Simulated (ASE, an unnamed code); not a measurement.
## Structural relaxation of KSrCO3F(011) slab (56 atoms)

Wanted: the relaxed structure of KSrCO3F(011) slab (56 atoms) and its electronic structure.

Main program and level: unnamed code; Kohn-Sham DFT, PBE, PAW (set soft_2), plane waves.

## Step 1: Starting point

The cell holds 56 atoms: 8 K, 8 Sr, 8 C, 24 O and 8 F. Cell: a = 10.520 Å, b = 14.102 Å, c = 20.457 Å, α = 90.0°, β = 90.0°, γ = 111.9°. It derives from KSrCO3F (P-6m2, COD entry). P-6m2 (COD entry) KSrCO3F (cell 5.26, 5.26, 4.696, 90, 90, 120), (011) slab of 2 repeat layers, 2 x 2 surface cells, 14 Å of vacuum; atoms within 1.96 Å of the bottom held; every coordinate displaced by a Gaussian of 0.07 Å. Vacuum lies along c.

## Step 2: Single point at the start

The forces at the start show how far the geometry lies from a minimum of this functional.

input.yaml

```yaml
crystal:
  lattice:
    - [10.5196, 0.0, 0.0]
    - [-5.2598, 13.084, 0.0]
    - [0.0, 0.0, 20.45744]
  atoms:
    - { symbol: K, position: [0.40658, 0.48532, 0.45171] }
    - { symbol: Sr, position: [0.26099, 0.199, 0.42357] }
    - { symbol: C, position: [0.05107, 0.27806, 0.47417] }
    - { symbol: O, position: [0.18799, 0.32177, 0.49789] }
    - { symbol: O, position: [0.46449, 0.32912, 0.49561] }
    - { symbol: O, position: [0.02102, 0.21387, 0.43136] }
    - { symbol: F, position: [0.32864, 0.3283, 0.34141] }
    - { symbol: K, position: [0.28364, 0.23942, 0.60968] }
    - { symbol: Sr, position: [0.15027, 0.44428, 0.5837] }
    - { symbol: C, position: [0.4169, 0.02519, 0.6322] }
    - { symbol: O, position: [0.05127, 0.06418, 0.65956] }
    - { symbol: O, position: [0.33323, 0.06796, 0.66278] }
    - { symbol: O, position: [0.39427, 0.45971, 0.59586] }
    - { symbol: F, position: [0.21264, 0.07473, 0.50416] }
    - { symbol: K, position: [0.40865, 0.99083, 0.44322] }
    - { symbol: Sr, position: [0.27755, 0.6972, 0.42524] }
    - { symbol: C, position: [0.06831, 0.7942, 0.4766] }
    - { symbol: O, position: [0.16694, 0.80978, 0.49823] }
    - { symbol: O, position: [0.47068, 0.82092, 0.49919] }
    - { symbol: O, position: [0.02019, 0.71187, 0.4284] }
    - { symbol: F, position: [0.34264, 0.83519, 0.34299] }
    - { symbol: K, position: [0.28173, 0.73787, 0.61053] }
    - { symbol: Sr, position: [0.12717, 0.93973, 0.57771] }
    - { symbol: C, position: [0.43233, 0.53266, 0.63168] }
    - { symbol: O, position: [0.04774, 0.56372, 0.65455] }
    - { symbol: O, position: [0.3491, 0.5599, 0.65489] }
    - { symbol: O, position: [0.3969, 0.96, 0.59255] }
    - { symbol: F, position: [0.19934, 0.56475, 0.50015] }
    - { symbol: K, position: [0.90922, 0.48998, 0.44481] }
    - { symbol: Sr, position: [0.75432, 0.20226, 0.41435] }
    - { symbol: C, position: [0.54185, 0.27877, 0.47279] }
    - { symbol: O, position: [0.6709, 0.31855, 0.50222] }
    - { symbol: O, position: [0.96659, 0.31363, 0.50016] }
    - { symbol: O, position: [0.52008, 0.22123, 0.42745] }
    - { symbol: F, position: [0.83409, 0.33363, 0.33961] }
    - { symbol: K, position: [0.78018, 0.23169, 0.61017] }
    - { symbol: Sr, position: [0.64407, 0.45084, 0.57496] }
    - { symbol: C, position: [0.91134, 0.02159, 0.63505] }
    - { symbol: O, position: [0.55122, 0.05296, 0.66471] }
    - { symbol: O, position: [0.84624, 0.06562, 0.65593] }
    - { symbol: O, position: [0.88561, 0.45309, 0.58626] }
    - { symbol: F, position: [0.69577, 0.07754, 0.49913] }
    - { symbol: K, position: [0.91027, 0.9869, 0.44428] }
    - { symbol: Sr, position: [0.77727, 0.71077, 0.42324] }
    - { symbol: C, position: [0.56368, 0.77984, 0.47146] }
    - { symbol: O, position: [0.67079, 0.81464, 0.49697] }
    - { symbol: O, position: [0.96788, 0.80887, 0.49373] }
    - { symbol: O, position: [0.52733, 0.70921, 0.42624] }
    - { symbol: F, position: [0.84382, 0.82918, 0.34787] }
    - { symbol: K, position: [0.78669, 0.73353, 0.60834] }
    - { symbol: Sr, position: [0.63821, 0.94594, 0.57713] }
    - { symbol: C, position: [0.92633, 0.52531, 0.63887] }
    - { symbol: O, position: [0.5511, 0.5585, 0.66371] }
    - { symbol: O, position: [0.82534, 0.56129, 0.65312] }
    - { symbol: O, position: [0.89394, 0.96135, 0.58276] }
    - { symbol: F, position: [0.69423, 0.57651, 0.50489] }
kpoints:
  mp_grid: { grid: [2, 1, 1] }
hamiltonian:
  xc: pbe
scf:
  occupations: { method: gaussian, width: 0.05 }
output:
  forces: true
  populations: true
  dos:
    method: { smearing: { sigma: 0.15 } }
    de: 0.1
    projected: { site_lists: { C: [C], F: [F], K: [K], O: [O], Sr: [Sr] } }
  eigenvalues: true
```

Launch:

```bash
$ dft run input.yaml --threads 8 --pin off --max-ram 15872MiB --backend cpu --events-out ev --progress --plain --runs-dir out
```

Numbers of over 12 decimals in the logs are rounded to 6 here.

What it wrote:

```text
Engine: dft, aarch64-unknown-linux-gnu
Pseudopotentials: kind: paw
Pseudopotential: K, paw, valence charge 9, recommended cutoff 420 eV (normal), K.paw
Pseudopotential: Sr, paw, valence charge 10, recommended cutoff 420 eV (normal), Sr.paw
Pseudopotential: C, paw, valence charge 4, recommended cutoff 420 eV (normal), C.paw
Pseudopotential: O, paw, valence charge 6, recommended cutoff 420 eV (normal), O.paw
Pseudopotential: F, paw, valence charge 7, recommended cutoff 420 eV (normal), F.paw
Functional definition: PBE
  parameter kappa = 0.804
  parameter beta = 0.066725
  exchange = pbe_x(kappa = kappa, mu = beta*pi^2/3)
  correlation = pbe_c(beta = beta)
Crystal: 56 atoms, lattice volume = 2815.730 Å³
Basis set: ecut = 420 eV, 55111 PW (Γ), exchange–correlation on 144×192×288 points (8 copies of the dense FFT grid, shifted against one another)
Bands: 248, of which v1, the nominal top of the filled ones, is band 192 counted from 1 (191 counted from 0)
Symmetry: 1 space group operations
Space group: P1 (ITA 1), of the structure as read, at distance tolerance 1.4e-4 Å
k-points: 2
Non-local potential: K, projectors of the file, l = 0: 3, l = 1: 2, l = 2: 2
Non-local potential: Sr, projectors of the file, l = 0: 3, l = 1: 2, l = 2: 2
Non-local potential: C, projectors of the file, l = 0: 2, l = 1: 2, l = 2: 1
Non-local potential: O, projectors of the file, l = 0: 2, l = 1: 2, l = 2: 1
Non-local potential: F, projectors of the file, l = 0: 2, l = 1: 2, l = 2: 1
PAW form: soft (Blöchl's): semilocal exchange-correlation on the pseudo side does not see the compensation charge
PAW one-centre angular grid: K, 110 points (default); XC on 64 Gauss nodes
PAW one-centre angular grid: Sr, 110 points (default); XC on 64 Gauss nodes
PAW one-centre angular grid: C, 110 points (default); XC on 64 Gauss nodes
PAW one-centre angular grid: O, 110 points (default); XC on 64 Gauss nodes
PAW one-centre angular grid: F, 110 points (default); XC on 64 Gauss nodes
Initial density: superposition of atomic densities (neutral atoms: chi_scale 0, normalization atom), corrected by the library's trained network
Initial wavefunctions: pseudopotential atomic-orbital guess
Functional: x = pbe(κ = 0.804, μ = 0.219515), c = pbe(β = 0.066725)
SCF iter   1: F=—  HF=-62780.951265 eV  |F-HF|=—  |Δ(HF+E_count)|=         —  Δρ=2.84e-3  dr2=3.03e-1  ethr=1.77e-3  ⟨swp⟩=9.5  Hψ=2805  notcnv=0  defer=76
preconditioner: auto → Resta (q_TF=auto, 1.957 Å⁻¹)  ε∞=1.8  [insulator: Δε(μ)=2.046 eV  Ē_g=14.077 eV  σ=0.050 eV  W_gap=1.00  n_scr=366 (ndim 8)  ℏωp=12.6 eV  f_vac=0.655  D(μ)=0.00/eV (n_scr^D=0)  ε∞_Penn≈1.8  vacuum switching on, ρ_ref=1.4e-2 e/Å³]
SCF iter   2: F=—  HF=-62780.921349 eV  |F-HF|=—  |Δ(HF+E_count)|=   2.99e-2  Δρ=2.15e-3  dr2=9.01e-2  ethr=7.89e-5  ⟨swp⟩=3.0  Hψ=908  notcnv=0  defer=102
SCF iter   3: F=—  HF=-62780.914592 eV  |F-HF|=—  |Δ(HF+E_count)|=   6.76e-3  Δρ=8.44e-4  dr2=2.24e-2  ethr=2.35e-5  ⟨swp⟩=3.0  Hψ=755  notcnv=0  defer=102
SCF iter   4: F=—  HF=-62780.915752 eV  |F-HF|=—  |Δ(HF+E_count)|=   1.16e-3  Δρ=4.13e-4  dr2=4.84e-3  ethr=5.84e-6  ⟨swp⟩=2.0  Hψ=720  notcnv=0  defer=102
SCF iter   5: F=—  HF=-62780.916315 eV  |F-HF|=—  |Δ(HF+E_count)|=   5.63e-4  Δρ=1.21e-4  dr2=3.97e-4  ethr=1.26e-6  ⟨swp⟩=2.0  Hψ=918  notcnv=0  defer=102
SCF iter   6: F=—  HF=-62780.916491 eV  |F-HF|=—  |Δ(HF+E_count)|=   1.76e-4  Δρ=4.65e-5  dr2=4.20e-5  ethr=1.03e-7  ⟨swp⟩=3.0  Hψ=712  notcnv=0  defer=102
SCF iter   7: F=—  HF=-62780.918292 eV  |F-HF|=—  |Δ(HF+E_count)|=   1.80e-3  Δρ=2.30e-5  dr2=1.09e-5  ethr=1.09e-8  ⟨swp⟩=2.0  Hψ=762  notcnv=0  defer=102
SCF iter   8: F=—  HF=-62780.918294 eV  |F-HF|=—  |Δ(HF+E_count)|=   1.33e-6  Δρ=5.97e-6  dr2=6.60e-7  ethr=2.83e-9  ⟨swp⟩=2.0  Hψ=730  notcnv=0  defer=102
SCF iter   9: F=—  HF=-62780.918294 eV  |F-HF|=—  |Δ(HF+E_count)|=   4.10e-7  Δρ=2.63e-6  dr2=1.39e-7  ethr=1.72e-10  ⟨swp⟩=2.0  Hψ=730  notcnv=0  defer=102
SCF iter  10: F=-62780.918294 eV  HF=-62780.918294 eV  |F-HF|=1.84e-8  |Δ(HF+E_count)|=   5.75e-8  Δρ=1.04e-6  dr2=1.61e-8  ethr=2.60e-11  ⟨swp⟩=24.0  Hψ=3430  notcnv=0
SCF 1 converged in 10 iterations: F = -62780.918294 eV  dr2 = 1.61e-8
  greatest PAW one-centre occupation: 0.987 electrons in one spin orbital (limit 2), on the K atom at site 0 (counted from 0), in its partial waves of l = 0
SCF converged after 10 iterations
Free energy (F): -62780.918294 eV
Harris-Foulkes:  -62780.918294 eV  (|F-HF|=1.84e-8)
Internal energy: -62780.918294 eV  (E = F + TS)
E sigma→0 (E₀):  -62780.918294 eV
Fermi energy:    -0.764171 eV
--- Per-component energies (eV) ---
  E_band       = -5365.332186
  E_kinetic    = 10601.342707
  E_local      = -178468.875044  (includes V_loc(G=0)·N_el)
  E_nonlocal   = 3682.183515
  E_hartree    = 83497.838032
  E_xc         = -5266.698353
  E_vxc        = -6173.880472  (∫ρ·V_xc dr)
  E_paw        = -34009.324811  (= ΣΔE_a)
  E_vpaw       = -2001.851893  (= ΣTr[D̂ρ^β])
  E_aug_tail   = 0.076050  (compensation charges beyond the density's cutoff)
  E_ewald      = 57182.539611
  E_smearing   = -0.000000  (= −TS)
  E_closure    = -0.000000  (closes the sum)
  Σ components = -62780.918294   (vs F -62780.918294, Δ=0.00e0)
--- Forces (eV/Å), atoms counted from 1 ---
  atom   1  K      0.04934031    -0.39119203    -0.23537481
  atom   2  Sr    -0.29681547     2.43611900    -1.18782692
  atom   3  C      1.88300672     4.36381004     3.90879048
  atom   4  O     -2.18109247    -1.74628402    -1.01430742
  atom   5  O      0.46147202    -2.56515488    -1.24588167
  atom   6  O      0.19057245    -3.47432183    -2.81734487
  atom   7  F     -0.00793345    -0.51620897     1.15684998
  atom   8  K      0.07865512    -0.60703854     0.39873471
  atom   9  Sr    -0.81919719     0.34271762     0.37844160
  atom  10  C      1.86983437     7.81646293    10.91403288
  atom  11  O     -1.42707818    -2.89601782    -2.21349718
  atom  12  O      2.39007222    -2.35815833    -3.91351283
  atom  13  O      1.07168680    -6.41045433    -6.74441997
  atom  14  F      0.06173457    -0.56734377    -0.29694655
[...]
atom  55  O     -1.01819212    -1.18576714     0.24855256
  atom  56  F     -0.12084093     0.86035699    -1.04037699
  max |Σ_I F_I| component: 2.95e-4 eV/Å
--- Band table (eV) ---
  k-point 0: bands = ["-36.7513", "-36.7378", "-36.4743", "-36.4723", [... 232 levels ...], "3.9031", "3.9621", "3.9992", "4.0332", "4.0823", "4.1200", "4.1660", "4.2039", "4.2862", "4.3131", "4.3545", "4.4155"]
  k-point 1: bands = ["-36.7513", "-36.7378", "-36.4743", "-36.4723", [... 232 levels ...], "3.9070", "3.9469", "4.0214", "4.0377", "4.0852", "4.1335", "4.1662", "4.1829", "4.1862", "4.2362", "4.2775", "4.3565"]
--- Löwdin populations: 56 sites ---
  site symbol       q [e]
     0      K      8.1627
     1     Sr      8.1843
     2      C      3.3330
[...]
55      F      7.7855
  spilling = 0.010659 (of n_electrons = 384.000000)
```

It took 31 s on 8 threads of Arm Neoverse V2, shared host; peak memory 6.3 GiB.

Reading the cycles: dr2 is the Hartree energy of the density residual (eV), the measure of convergence; HF is the Harris–Foulkes estimate of the energy, which meets the free energy F at convergence.

Read from the output:

* free energy: -62780.9183 eV
* free energy per atom: -1121.0878 eV/atom
* SCF cycles: 10
* r.m.s. force component: 3.663 eV/Å
* longest force: 21.91 eV/Å
* Fermi energy: -0.7642 eV
* gap (highest filled to lowest empty level): 1.556 eV
* spilling of the projection: 0.01066

The r.m.s. force component of 3.7 eV/Å sets the starting point.

Neighbours are counted within 1.73 Å (O-C), 3.43 Å (O-K), 3.23 Å (O-Sr), 3.46 Å (F-K), 2.95 Å (F-Sr).

Length of the force by element and coordination:

| element | coordination | atoms | mean length of the force (eV/Å) | spread | least | most |
| --- | --- | --- | --- | --- | --- | --- |
| C | all | 8 | 10.7 | 4.76 | 6.10 | 21.8 |
| F | all | 8 | 0.913 | 0.424 | 0.160 | 1.40 |
| F | 2 | 4 | 1.17 | 0.195 | 0.877 | 1.40 |
| F | 5 | 4 | 0.659 | 0.438 | 0.160 | 1.36 |
| K | all | 8 | 0.565 | 0.219 | 0.312 | 0.960 |
| K | 6 | 4 | 0.697 | 0.209 | 0.374 | 0.960 |
| K | 7 | 4 | 0.433 | 0.132 | 0.312 | 0.638 |
| O | all | 24 | 5.15 | 4.45 | 0.432 | 21.9 |
| O | 3 | 8 | 4.83 | 2.59 | 1.89 | 10.1 |
| O | 4 | 4 | 3.18 | 1.77 | 1.33 | 5.35 |
| O | 5 | 12 | 6.03 | 5.66 | 0.432 | 21.9 |
| Sr | all | 8 | 1.95 | 0.675 | 0.965 | 2.90 |
| Sr | 6 | 4 | 2.02 | 0.645 | 1.02 | 2.73 |
| Sr | 7 | 4 | 1.88 | 0.697 | 0.965 | 2.90 |

## Step 3: Relaxation

The atoms are relaxed in the fixed cell, aiming at the force tolerance of the input.

input.yaml, the sections that differ from step 2:

```yaml
output:
  forces: true
relax:
  f_tol: 0.03
  max_steps: 91
  constraints: [{ sites: [1, 5, 6, 15, 19, 20, 29, 33, 34, 43, 47, 48], fix: xyz }]
# crystal, kpoints, hamiltonian, scf: as in step 2
```

What it wrote:

```text
[...]
Crystal: 56 atoms, lattice volume = 2815.730 Å³
Basis set: ecut = 420 eV, 55111 PW (Γ), exchange–correlation on 144×192×288 points (8 copies of the dense FFT grid, shifted against one another)
Bands: 248, of which v1, the nominal top of the filled ones, is band 192 counted from 1 (191 counted from 0)
Symmetry: 1 space group operations
[...]
k-points: 2
[...]
SCF iter   1: F=—  HF=-62780.951265 eV  |F-HF|=—  |Δ(HF+E_count)|=         —  Δρ=2.84e-3  dr2=3.03e-1  ethr=1.77e-3  ⟨swp⟩=9.5  Hψ=2805  notcnv=0  defer=76
[...]
SCF iter   7: F=-62780.918289 eV  HF=-62780.918292 eV  |F-HF|=3.59e-6  |Δ(HF+E_count)|=   2.07e-5  Δρ=2.28e-5  dr2=1.07e-5  ethr=5.86e-9  ⟨swp⟩=5.0  Hψ=1712  notcnv=0
SCF 1 converged in 7 iterations: F = -62780.918289 eV  dr2 = 1.07e-5
[...]
relax step   1: F+E_penalty+E_count = -62780.91828867 eV  Δ(F+E_penalty+E_count) = +0.000e0 eV  max|allowed force component| = 1.910e1 eV/Å  Δτ_max = 0.0000 Å  (7 SCF iters, dr2 threshold 2.25e-5 eV, accepted)
[...]
relax step   2: F+E_penalty+E_count = -62789.00838508 eV  Δ(F+E_penalty+E_count) = -8.090e0 eV  max|allowed force component| = 5.797e0 eV/Å  Δτ_max = 0.1947 Å  (7 SCF iters, dr2 threshold 1.00e-4 eV, accepted)
[...]
relax step   3: F+E_penalty+E_count = -62790.93500239 eV  Δ(F+E_penalty+E_count) = -1.927e0 eV  max|allowed force component| = 3.223e0 eV/Å  Δτ_max = 0.1948 Å  (7 SCF iters, dr2 threshold 1.00e-4 eV, accepted)
relax step   4: F+E_penalty+E_count = -62792.41900816 eV  Δ(F+E_penalty+E_count) = -1.484e0 eV  max|allowed force component| = 2.452e0 eV/Å  Δτ_max = 0.2000 Å  (6 SCF iters, dr2 threshold 1.00e-4 eV, accepted)
relax step   5: F+E_penalty+E_count = -62793.45739427 eV  Δ(F+E_penalty+E_count) = -1.038e0 eV  max|allowed force component| = 1.162e0 eV/Å  Δτ_max = 0.1949 Å  (6 SCF iters, dr2 threshold 1.00e-4 eV, accepted)
relax step   6: F+E_penalty+E_count = -62793.92922513 eV  Δ(F+E_penalty+E_count) = -4.718e-1 eV  max|allowed force component| = 7.807e-1 eV/Å  Δτ_max = 0.2000 Å  (6 SCF iters, dr2 threshold 1.00e-4 eV, accepted)
relax step   7: F+E_penalty+E_count = -62794.31621720 eV  Δ(F+E_penalty+E_count) = -3.870e-1 eV  max|allowed force component| = 5.406e-1 eV/Å  Δτ_max = 0.1922 Å  (6 SCF iters, dr2 threshold 1.00e-4 eV, accepted)
relax step   8: F+E_penalty+E_count = -62794.61379762 eV  Δ(F+E_penalty+E_count) = -2.976e-1 eV  max|allowed force component| = 4.328e-1 eV/Å  Δτ_max = 0.2000 Å  (6 SCF iters, dr2 threshold 1.00e-4 eV, accepted)
relax step   9: F+E_penalty+E_count = -62794.75022204 eV  Δ(F+E_penalty+E_count) = -1.364e-1 eV  max|allowed force component| = 2.615e-1 eV/Å  Δτ_max = 0.2000 Å  (6 SCF iters, dr2 threshold 8.98e-5 eV, accepted)
relax step  10: F+E_penalty+E_count = -62794.78498979 eV  Δ(F+E_penalty+E_count) = -3.477e-2 eV  max|allowed force component| = 5.276e-1 eV/Å  Δτ_max = 0.1665 Å  (7 SCF iters, dr2 threshold 2.50e-5 eV, accepted)
relax step  11: F+E_penalty+E_count = -62794.71561647 eV  Δ(F+E_penalty+E_count) = +6.937e-2 eV  max|allowed force component| = 9.001e-1 eV/Å  Δτ_max = 0.1442 Å  (6 SCF iters, dr2 threshold 1.00e-4 eV, rejected (line search))
relax step  12: F+E_penalty+E_count = -62794.82828784 eV  Δ(F+E_penalty+E_count) = -4.330e-2 eV  max|allowed force component| = 2.253e-1 eV/Å  Δτ_max = 0.0721 Å  (9 SCF iters, accepted)
relax step  13: F+E_penalty+E_count = -62794.84146806 eV  Δ(F+E_penalty+E_count) = -1.318e-2 eV  max|allowed force component| = 2.843e-2 eV/Å  Δτ_max = 0.0892 Å  (6 SCF iters, dr2 threshold 9.25e-6 eV, accepted)
[...]
relax step  14: F+E_penalty+E_count = -62794.84146860 eV  Δ(F+E_penalty+E_count) = -5.408e-7 eV  max|allowed force component| = 2.840e-2 eV/Å  Δτ_max = 0.0000 Å  (4 SCF iters, accepted)
SCF converged after 4 iterations
Free energy (F): -62794.841469 eV
[...]
Internal energy: -62794.841469 eV  (E = F + TS)
E sigma→0 (E₀):  -62794.841469 eV
Fermi energy:    -0.645731 eV
[...]
--- Forces (eV/Å), atoms counted from 1 ---
  atom   1  K      0.01526635    -0.01302925    -0.00253028
  atom   2  Sr    -0.03067970     1.42603784    -0.45714511
  atom   3  C      0.00572530    -0.00517647     0.01318423
  atom   4  O      0.00819138     0.00496320    -0.00354796
  atom   5  O     -0.00015347     0.00526450     0.00120024
  atom   6  O     -0.13083081    -0.91489805    -0.39279029
  atom   7  F     -0.02870818    -0.49997556     0.69370699
  atom   8  K     -0.00552140    -0.00399004    -0.00726568
  atom   9  Sr    -0.02794155     0.00533171     0.00445475
  atom  10  C      0.00841993     0.00879017     0.00230614
  atom  11  O      0.00967710    -0.01054890    -0.00162923
  atom  12  O     -0.01121157     0.00353484    -0.00915718
  atom  13  O      0.01169758     0.00879222     0.01534844
  atom  14  F     -0.00452885     0.02027115    -0.00877584
[...]
atom  55  O     -0.01387892    -0.01751626    -0.00333054
  atom  56  F      0.01158489    -0.00043106    -0.00790465
  max |Σ_I F_I| component: 7.29e-5 eV/Å
--- Relaxed structure (14 steps of the walk, 13 accepted, 0 SCFs on fresh bases) ---
  F+E_penalty+E_count = -62794.84146860 eV   max|allowed force component| = 2.840e-2 eV/Å
  atoms:
    - { symbol: K, position: [0.413374, 0.473146, 0.415558] }
    - { symbol: Sr, position: [0.26099, 0.199000, 0.42357] }
    - { symbol: C, position: [0.048877, 0.276394, 0.479865] }
    - { symbol: O, position: [0.169169, 0.304972, 0.507265] }
[...]
- { symbol: F, position: [0.686058, 0.534072, 0.458030] }
```

Elapsed: 3 min, on 8 threads; peak memory 6.2 GiB.

Step by step:

| step | energy less that of the first step (eV) | largest force component, free atoms (eV/Å) |
| --- | --- | --- |
| 1 | 0.0000 | 19.0997 |
| 2 | -8.0901 | 5.7966 |
| 3 | -10.0167 | 3.2227 |
| 4 | -11.5007 | 2.4523 |
| 5 | -12.5391 | 1.1618 |
| 6 | -13.0109 | 0.7807 |
| 7 | -13.3979 | 0.5406 |
| 8 | -13.6955 | 0.4328 |
| 9 | -13.8319 | 0.2615 |
| 10 | -13.8667 | 0.5276 |
| 11 | -13.7973 | 0.9001 |
| 12 | -13.9100 | 0.2253 |
| 13 | -13.9232 | 0.0284 |
| 14 | -13.9232 | 0.0284 |

Relaxation step 11 was tried and not accepted.

The atoms that moved most (Å):

| atom | dx | dy | dz | length |
| --- | --- | --- | --- | --- |
| O53 | -0.011 | 0.581 | -1.128 | 1.269 |
| O39 | 0.006 | 0.574 | -1.067 | 1.211 |
| F14 | -0.122 | -0.625 | -0.954 | 1.147 |
| O12 | 0.119 | 0.393 | -1.061 | 1.138 |
| F56 | 0.137 | -0.555 | -0.959 | 1.116 |
| F42 | 0.034 | -0.597 | -0.911 | 1.089 |
| O40 | -0.025 | 0.440 | -0.933 | 1.032 |
| O26 | -0.134 | 0.508 | -0.885 | 1.029 |

The relaxation changed the energy by -249 meV/atom, and atoms moved by 0.57 Å r.m.s., 1.3 Å at most.

(Continued in part 2 of 2.)

[Logs are printed without paths, hosts, clocks, repeated set-up lines and the standing remarks that a program may print on its own settings, such as how far it seeks lower states.]

[Hosts, paths, dates, database ids (printed as entryN), source tags and the programs' standing remarks are cut or masked in the printed files.]
